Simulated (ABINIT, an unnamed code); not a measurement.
# KBr (Fm-3m): response to strain, field and displacements, part 2 of 3

How stiff is KBr (Fm-3m), and how do its ions respond?

ABINIT 10.8.3; DFT LDA, scalar-relativistic, plane waves, JTH PAW pseudopotentials.

So far. Step 2 (Relaxing the cell and atoms): The volume changes by +0.5 % from the cell with which this run began. Step 5 (Zone-centre response): The acoustic modes at Γ come out as far as 6.0 cm⁻¹ from zero, where they should vanish, a small numerical error; the Born charges miss their sum rule by 7.7e-4 e, which is good. The relaxed cell has a = 6.382 Å (conventional setting).

## (6) Modes with the sum rule

anaddb reads the merged derivatives, imposes the acoustic sum rule and charge neutrality, and adds the LO-TO term along chosen directions. Relaxed-ion constants follow from the clamped ones, the internal strain and the force constants.

Contents of anaddb.abi:

```
ddb_filepath "gamma_DDB"
output_file "anaddb.abo"
outdata_prefix "anaddb"
asr 1
chneut 1
enunit 2
eivec 1
nph1l 1
qph1l 0.0 0.0 0.0 1.0
dieflag 3
nph2l 3
qph2l 
    1.0 0.0 0.0 0.0
    0.0 0.0 1.0 0.0
    1.0 1.0 1.0 0.0
elaflag 3
instrflag 1
```

Contents of mrgddb.in:

```
gamma_DDB
merged
1
dfpt_gammao_DS2_DDB
```

Started as:

```bash
$ mrgddb < mrgddb.in > mrgddb.log
$ OMP_NUM_THREADS=1 anaddb anaddb.abi > anaddb.log
```

anaddb.abo, the main output file:

```text
[banners, grids, parts of the stress and lines that vanish by symmetry left out]
-outvars_anaddb: echo values of input variables ----------------------

 Flags :
[...]
Dielectric Tensor and Effective Charges
[...]
Effective charge tensors after
[...]
Phonon wavevector (reduced coordinates) :  0.00000  0.00000  0.00000
 Phonon energies in Hartree :
[...]
Phonon energies in meV     :
-  0.000000E+00  0.000000E+00  0.000000E+00  1.608773E+01  1.608773E+01
-  1.608773E+01
 Phonon frequencies in cm-1    :
-  0.000000E+00  0.000000E+00  0.000000E+00  1.297563E+02  1.297563E+02
-  1.297563E+02
 Phonon frequencies in Thz     :
-  0.000000E+00  0.000000E+00  0.000000E+00  3.889995E+00  3.889995E+00
-  3.889995E+00
 Phonon energies in Kelvin  :
-  0.000000E+00  0.000000E+00  0.000000E+00  1.866903E+02  1.866903E+02
-  1.866903E+02
[...]
-  1  0.00000000E+00  0.00000000E+00  2.14705082E-03
-     0.00000000E+00  0.00000000E+00  0.00000000E+00
-  2  0.00000000E+00  0.00000000E+00  2.14705043E-03
-     0.00000000E+00  0.00000000E+00  0.00000000E+00
[...]
-  1  0.00000000E+00 -2.14705082E-03  0.00000000E+00
-     0.00000000E+00  0.00000000E+00  0.00000000E+00
-  2  0.00000000E+00 -2.14705043E-03  0.00000000E+00
-     0.00000000E+00  0.00000000E+00  0.00000000E+00
[...]
-  1  2.14705082E-03  0.00000000E+00  0.00000000E+00
-     0.00000000E+00  0.00000000E+00  0.00000000E+00
-  2  2.14705043E-03  0.00000000E+00  0.00000000E+00
-     0.00000000E+00  0.00000000E+00  0.00000000E+00
[...]
-  1  0.00000000E+00  0.00000000E+00 -3.06935815E-03
-     0.00000000E+00  0.00000000E+00  0.00000000E+00
-  2  0.00000000E+00  0.00000000E+00  1.50188611E-03
-     0.00000000E+00  0.00000000E+00  0.00000000E+00
[...]
-  1  0.00000000E+00 -3.06935816E-03  0.00000000E+00
-     0.00000000E+00  0.00000000E+00  0.00000000E+00
-  2  0.00000000E+00  1.50188611E-03  0.00000000E+00
-     0.00000000E+00  0.00000000E+00  0.00000000E+00
[...]
-  1  3.06935816E-03  0.00000000E+00  0.00000000E+00
-     0.00000000E+00  0.00000000E+00  0.00000000E+00
-  2 -1.50188611E-03  0.00000000E+00  0.00000000E+00
-     0.00000000E+00  0.00000000E+00  0.00000000E+00
[...]
-     1         -0.000000     0.000000     0.000000     0.000000
-     2          0.000000    -0.000000     0.000000     0.000000
-     3          0.000000     0.000000    -0.000000     0.000000
-     4          0.000033    -0.000040    -1.466245     1.466245
-     5          0.000009    -1.466245     0.000040     1.466245
-     6          1.466245     0.000009     0.000033     1.466245
[...]
-   1     Real    0.0000E+00  0.0000E+00  0.0000E+00  0.0000E+00  0.0000E+00  0.0000E+00  0.0000E+00
[...]
-   2     Real    0.0000E+00  0.0000E+00  0.0000E+00  0.0000E+00  0.0000E+00  0.0000E+00  0.0000E+00
[...]
-   3     Real    0.0000E+00  0.0000E+00  0.0000E+00  0.0000E+00  0.0000E+00  0.0000E+00  0.0000E+00
[...]
-   4     Real    1.2838E-14  1.8260E-14  2.5103E-05 -1.5311E-14 -5.6770E-10  6.7705E-10  2.5103E-05
[...]
-   5     Real    0.0000E+00  2.5103E-05  1.8261E-14 -1.4736E-10  0.0000E+00 -6.7705E-10  2.5103E-05
[...]
-   6     Real    2.5103E-05  0.0000E+00  1.2838E-14  1.4738E-10  5.6770E-10  0.0000E+00  2.5103E-05
[...]
Phonon at Gamma, with non-analyticity in the
[...]
Phonon energies in Hartree :
[...]
Phonon energies in meV     :
-  0.000000E+00  0.000000E+00  0.000000E+00  1.608773E+01  1.608773E+01
-  2.136125E+01
 Phonon frequencies in cm-1    :
-  0.000000E+00  0.000000E+00  0.000000E+00  1.297563E+02  1.297563E+02
-  1.722901E+02
 Phonon frequencies in Thz     :
-  0.000000E+00  0.000000E+00  0.000000E+00  3.889995E+00  3.889995E+00
-  5.165128E+00
 Phonon energies in Kelvin  :
-  0.000000E+00  0.000000E+00  0.000000E+00  1.866903E+02  1.866903E+02
-  2.478870E+02
[...]
-  1  0.00000000E+00  0.00000000E+00  2.14705082E-03
-     0.00000000E+00  0.00000000E+00  0.00000000E+00
-  2  0.00000000E+00  0.00000000E+00  2.14705043E-03
-     0.00000000E+00  0.00000000E+00  0.00000000E+00
[...]
Phonon at Gamma, with non-analyticity in the
[...]
Phonon energies in Hartree :
[...]
Phonon energies in meV     :
-  0.000000E+00  0.000000E+00  0.000000E+00  1.608773E+01  1.608773E+01
-  2.136125E+01
 Phonon frequencies in cm-1    :
-  0.000000E+00  0.000000E+00  0.000000E+00  1.297563E+02  1.297563E+02
-  1.722901E+02
 Phonon frequencies in Thz     :
-  0.000000E+00  0.000000E+00  0.000000E+00  3.889995E+00  3.889995E+00
-  5.165128E+00
 Phonon energies in Kelvin  :
-  0.000000E+00  0.000000E+00  0.000000E+00  1.866903E+02  1.866903E+02
-  2.478870E+02
[...]
Phonon at Gamma, with non-analyticity in the
[...]
Phonon energies in Hartree :
[...]
Phonon energies in meV     :
-  0.000000E+00  0.000000E+00  0.000000E+00  1.608773E+01  1.608773E+01
-  2.136125E+01
 Phonon frequencies in cm-1    :
-  0.000000E+00  0.000000E+00  0.000000E+00  1.297563E+02  1.297563E+02
-  1.722901E+02
 Phonon frequencies in Thz     :
-  0.000000E+00  0.000000E+00  0.000000E+00  3.889995E+00  3.889995E+00
-  5.165128E+00
 Phonon energies in Kelvin  :
-  0.000000E+00  0.000000E+00  0.000000E+00  1.866903E+02  1.866903E+02
-  2.478870E+02
[...]
-  1  0.00000000E+00 -2.14705073E-03 -4.77176642E-07
-     0.00000000E+00  0.00000000E+00  0.00000000E+00
-  2  0.00000000E+00 -2.14705039E-03 -4.77233461E-07
-     0.00000000E+00  0.00000000E+00  0.00000000E+00
[...]
-  1  2.14705078E-03  0.00000000E+00  0.00000000E+00
-     0.00000000E+00  0.00000000E+00  0.00000000E+00
-  2  2.14705044E-03  0.00000000E+00  0.00000000E+00
-     0.00000000E+00  0.00000000E+00  0.00000000E+00
[...]
-  1  3.39001575E-04  1.98091503E-03 -2.31991661E-03
-     0.00000000E+00  0.00000000E+00  0.00000000E+00
-  2 -1.65878901E-04 -9.69293457E-04  1.13517236E-03
-     0.00000000E+00  0.00000000E+00  0.00000000E+00
[...]
-  1  2.48308630E-03 -1.53512713E-03 -9.47959176E-04
-     0.00000000E+00  0.00000000E+00  0.00000000E+00
-  2 -1.21501391E-03  7.51162295E-04  4.63851610E-04
-     0.00000000E+00  0.00000000E+00  0.00000000E+00
[...]
Direction                     Dielectric constant
[...]
Elastic Tensor (clamped ion) (unit:10^2GP):
[...]
Elastic Tensor (relaxed ion) (unit:10^2GP):
[...]
0.0000000   0.0000000  -0.0000000  -0.0000000  19.9676922   0.0000000
  -0.0000000   0.0000000   0.0000000  -0.0000000  -0.0000000  19.9676931
-
```

Read from the output:

```
highest optical zone-centre mode (no LO-TO term) : 129.8 cm⁻¹
lowest optical zone-centre mode                  : 129.8 cm⁻¹
mean static dielectric constant                  : 4.755
highest mode moved by the LO-TO term             : 172.3 cm⁻¹
```

No LO-TO term; unit eigenvectors of the mass-weighted matrix, from anaddb's displacements. The modes at Γ (shares of kinetic energy by element, %):

```csv
mode,frequency (cm⁻¹),symmetry,K %,Br %
1,0.0,acoustic,33,67
2,0.0,acoustic,33,67
3,0.0,acoustic,33,67
4,129.8,T1u,67,33
5,129.8,T1u,67,33
6,129.8,T1u,67,33
```

Displacements in mode 4 (129.8 cm⁻¹), the largest set to 1:
```
K1   0.00  0.00 -1.00
Br2  0.00  0.00  0.49
```

Trace of the oscillator strength, degenerate modes summed. Lines of the infrared spectrum (strongest = 100):

```csv
position (cm⁻¹),lines merged,"IR intensity, relative"
130,3,100
```

Static dielectric tensor (ions relaxed, fixed cell):

```
4.76 0.00 0.00
0.00 4.76 0.00
0.00 0.00 4.76
```

C, clamped ions (GPa):

```
50.04  5.31  5.31  0.00  0.00  0.00
 5.31 50.04  5.31  0.00  0.00  0.00
 5.31  5.31 50.04  0.00  0.00  0.00
 0.00  0.00  0.00  5.01  0.00  0.00
 0.00  0.00  0.00  0.00  5.01  0.00
 0.00  0.00  0.00  0.00  0.00  5.01
```

C, relaxed ions (GPa):

```
50.04  5.31  5.31  0.00  0.00  0.00
 5.31 50.04  5.31  0.00  0.00  0.00
 5.31  5.31 50.04  0.00  0.00  0.00
 0.00  0.00  0.00  5.01  0.00  0.00
 0.00  0.00  0.00  0.00  5.01  0.00
 0.00  0.00  0.00  0.00  0.00  5.01
```

The rule moves no optical mode by more than 0.3 cm⁻¹.

## (7) Sum rules set otherwise (asr 0)

Without the rule the raw error of the acoustic modes shows.

Edit anaddb.abi of step 6 so:

```diff
@@ -3,4 +3,4 @@
 outdata_prefix "anaddb"
-asr 1
-chneut 1
+asr 0
+chneut 0
 enunit 2
```

mrgddb.in is that of step 6.

anaddb.abo, the main output file:

```text
[banners, grids, parts of the stress and lines that vanish by symmetry left out]
-outvars_anaddb: echo values of input variables ----------------------

 Flags :
[...]
Dielectric Tensor and Effective Charges
[...]
Effective charge tensors after
[...]
Phonon wavevector (reduced coordinates) :  0.00000  0.00000  0.00000
 Phonon energies in Hartree :
[...]
Phonon energies in meV     :
-  7.405971E-01  7.405971E-01  7.405971E-01  1.612208E+01  1.612208E+01
-  1.612208E+01
 Phonon frequencies in cm-1    :
-  5.973319E+00  5.973319E+00  5.973319E+00  1.300333E+02  1.300333E+02
-  1.300333E+02
 Phonon frequencies in Thz     :
-  1.790756E-01  1.790756E-01  1.790756E-01  3.898300E+00  3.898300E+00
-  3.898300E+00
 Phonon energies in Kelvin  :
-  8.594273E+00  8.594273E+00  8.594273E+00  1.870889E+02  1.870889E+02
-  1.870889E+02
[...]
-  1  0.00000000E+00 -1.15099973E-07  2.13807017E-03
-     0.00000000E+00  0.00000000E+00  0.00000000E+00
-  2  0.00000000E+00 -1.15819242E-07  2.15143114E-03
-     0.00000000E+00  0.00000000E+00  0.00000000E+00
[...]
-  1  0.00000000E+00 -2.13807017E-03 -1.15100061E-07
-     0.00000000E+00  0.00000000E+00  0.00000000E+00
-  2  0.00000000E+00 -2.15143114E-03 -1.15819331E-07
-     0.00000000E+00  0.00000000E+00  0.00000000E+00
[...]
-  1  2.13807018E-03  0.00000000E+00  0.00000000E+00
-     0.00000000E+00  0.00000000E+00  0.00000000E+00
-  2  2.15143114E-03  0.00000000E+00  0.00000000E+00
-     0.00000000E+00  0.00000000E+00  0.00000000E+00
[...]
-  1  0.00000000E+00 -1.56660092E-07 -3.07562069E-03
-     0.00000000E+00  0.00000000E+00  0.00000000E+00
-  2  0.00000000E+00  0.00000000E+00  1.49560405E-03
-     0.00000000E+00  0.00000000E+00  0.00000000E+00
[...]
-  1  0.00000000E+00  3.07562069E-03 -1.56659719E-07
-     0.00000000E+00  0.00000000E+00  0.00000000E+00
-  2  0.00000000E+00 -1.49560405E-03  0.00000000E+00
-     0.00000000E+00  0.00000000E+00  0.00000000E+00
[...]
-  1  3.07562069E-03  0.00000000E+00  0.00000000E+00
-     0.00000000E+00  0.00000000E+00  0.00000000E+00
-  2 -1.49560405E-03  0.00000000E+00  0.00000000E+00
-     0.00000000E+00  0.00000000E+00  0.00000000E+00
[...]
-     1         -0.000000     0.000000    -0.004281     0.004281
-     2         -0.000000     0.004281     0.000000     0.004281
-     3         -0.004281    -0.000000     0.000000     0.004281
-     4          0.000021    -0.000075    -1.465185     1.465185
-     5          0.000013     1.465185    -0.000075     1.465185
-     6          1.465185    -0.000013     0.000021     1.465185
[...]
-   1     Real    0.0000E+00  0.0000E+00  1.6861E-10  0.0000E+00  0.0000E+00  0.0000E+00  1.6861E-10
[...]
-   2     Real    0.0000E+00  1.6861E-10  0.0000E+00  0.0000E+00  0.0000E+00  0.0000E+00  1.6861E-10
[...]
-   3     Real    1.6861E-10  0.0000E+00  0.0000E+00  0.0000E+00  0.0000E+00  0.0000E+00  1.6861E-10
[...]
-   4     Real    0.0000E+00  6.5145E-14  2.5109E-05 -1.7913E-14 -3.5168E-10  1.2790E-09  2.5109E-05
[...]
-   5     Real    0.0000E+00  2.5109E-05  6.5145E-14  2.1740E-10 -1.1073E-14 -1.2790E-09  2.5109E-05
[...]
-   6     Real    2.5109E-05  0.0000E+00  0.0000E+00 -2.1738E-10  3.5169E-10  0.0000E+00  2.5109E-05
[...]
Phonon at Gamma, with non-analyticity in the
[...]
Phonon energies in Hartree :
[...]
Phonon energies in meV     :
-  7.405971E-01  7.405971E-01  7.411053E-01  1.612208E+01  1.612208E+01
-  2.138823E+01
 Phonon frequencies in cm-1    :
-  5.973319E+00  5.973319E+00  5.977418E+00  1.300333E+02  1.300333E+02
-  1.725077E+02
 Phonon frequencies in Thz     :
-  1.790756E-01  1.790756E-01  1.791985E-01  3.898300E+00  3.898300E+00
-  5.171652E+00
 Phonon energies in Kelvin  :
-  8.594273E+00  8.594273E+00  8.600170E+00  1.870889E+02  1.870889E+02
-  2.482002E+02
[...]
-  1  0.00000000E+00  1.15098363E-07 -2.13807017E-03
-     0.00000000E+00  0.00000000E+00  0.00000000E+00
-  2  0.00000000E+00  1.15817622E-07 -2.15143114E-03
-     0.00000000E+00  0.00000000E+00  0.00000000E+00
[...]
Phonon at Gamma, with non-analyticity in the
[...]
Phonon energies in Hartree :
[...]
Phonon energies in meV     :
-  7.405971E-01  7.405971E-01  7.411053E-01  1.612208E+01  1.612208E+01
-  2.138823E+01
 Phonon frequencies in cm-1    :
-  5.973319E+00  5.973319E+00  5.977417E+00  1.300333E+02  1.300333E+02
-  1.725077E+02
 Phonon frequencies in Thz     :
-  1.790756E-01  1.790756E-01  1.791985E-01  3.898300E+00  3.898300E+00
-  5.171652E+00
 Phonon energies in Kelvin  :
-  8.594273E+00  8.594273E+00  8.600170E+00  1.870889E+02  1.870889E+02
-  2.482002E+02
[...]
Phonon at Gamma, with non-analyticity in the
[...]
Phonon energies in Hartree :
[...]
Phonon energies in meV     :
-  7.405971E-01  7.405971E-01  7.411053E-01  1.612208E+01  1.612208E+01
-  2.138823E+01
 Phonon frequencies in cm-1    :
-  5.973319E+00  5.973319E+00  5.977417E+00  1.300333E+02  1.300333E+02
-  1.725077E+02
 Phonon frequencies in Thz     :
-  1.790756E-01  1.790756E-01  1.791985E-01  3.898300E+00  3.898300E+00
-  5.171652E+00
 Phonon energies in Kelvin  :
-  8.594273E+00  8.594273E+00  8.600170E+00  1.870889E+02  1.870889E+02
-  2.482002E+02
[...]
-  1  1.73289671E-03 -1.04938696E-03 -6.83520346E-04
-     0.00000000E+00  0.00000000E+00  0.00000000E+00
-  2  1.74372573E-03 -1.05594466E-03 -6.87791709E-04
-     0.00000000E+00  0.00000000E+00  0.00000000E+00
[...]
-  1  1.23640918E-03  1.23640252E-03  1.23640030E-03
-     0.00000000E+00  0.00000000E+00  0.00000000E+00
-  2  1.24116639E-03  1.24115969E-03  1.24115746E-03
-     0.00000000E+00  0.00000000E+00  0.00000000E+00
[...]
-  1  3.39730398E-04  1.98493381E-03 -2.32466421E-03
-     0.00000000E+00  0.00000000E+00  0.00000000E+00
-  2 -1.65203128E-04 -9.65227947E-04  1.13043107E-03
-     0.00000000E+00  0.00000000E+00  0.00000000E+00
[...]
-  1  2.48814758E-03 -1.53828894E-03 -9.49858633E-04
-     0.00000000E+00  0.00000000E+00  0.00000000E+00
-  2 -1.20992930E-03  7.48034756E-04  4.61894544E-04
-     0.00000000E+00  0.00000000E+00  0.00000000E+00
[...]
Direction                     Dielectric constant
[...]
Increase cutoff energy or k-points sampling.
[...]
increase cutoff energy or k-points sampling.
[...]
Elastic Tensor (clamped ion) (unit:10^2GP):
[...]
Elastic Tensor (relaxed ion) (unit:10^2GP):
[...]
0.0000000   0.0000000  -0.0000000  -0.0000000  19.9676922   0.0000000
  -0.0000000   0.0000000   0.0000000  -0.0000000  -0.0000000  19.9676931
-
```

This step gave:

```
highest optical zone-centre mode (no LO-TO term) : 130.0 cm⁻¹
lowest optical zone-centre mode                  : 130.0 cm⁻¹
mean static dielectric constant                  : 4.747
```

Zone-centre frequencies as printed; negative means imaginary. Modes:

```csv
mode,frequency (cm⁻¹)
1,5.97
2,5.97
3,5.97
4,130
5,130
6,130
```

(Part 2 of 3 ends here.)

[Host names and launcher messages were left out of these logs when they were recorded.]

[Logs are printed without paths, hosts, clocks, repeated set-up lines and the standing remarks that a program may print on its own settings, such as how far it seeks lower states.]

[Hosts, paths, dates, database ids (printed as entryN), source tags and the programs' standing remarks are cut or masked in the printed files.]
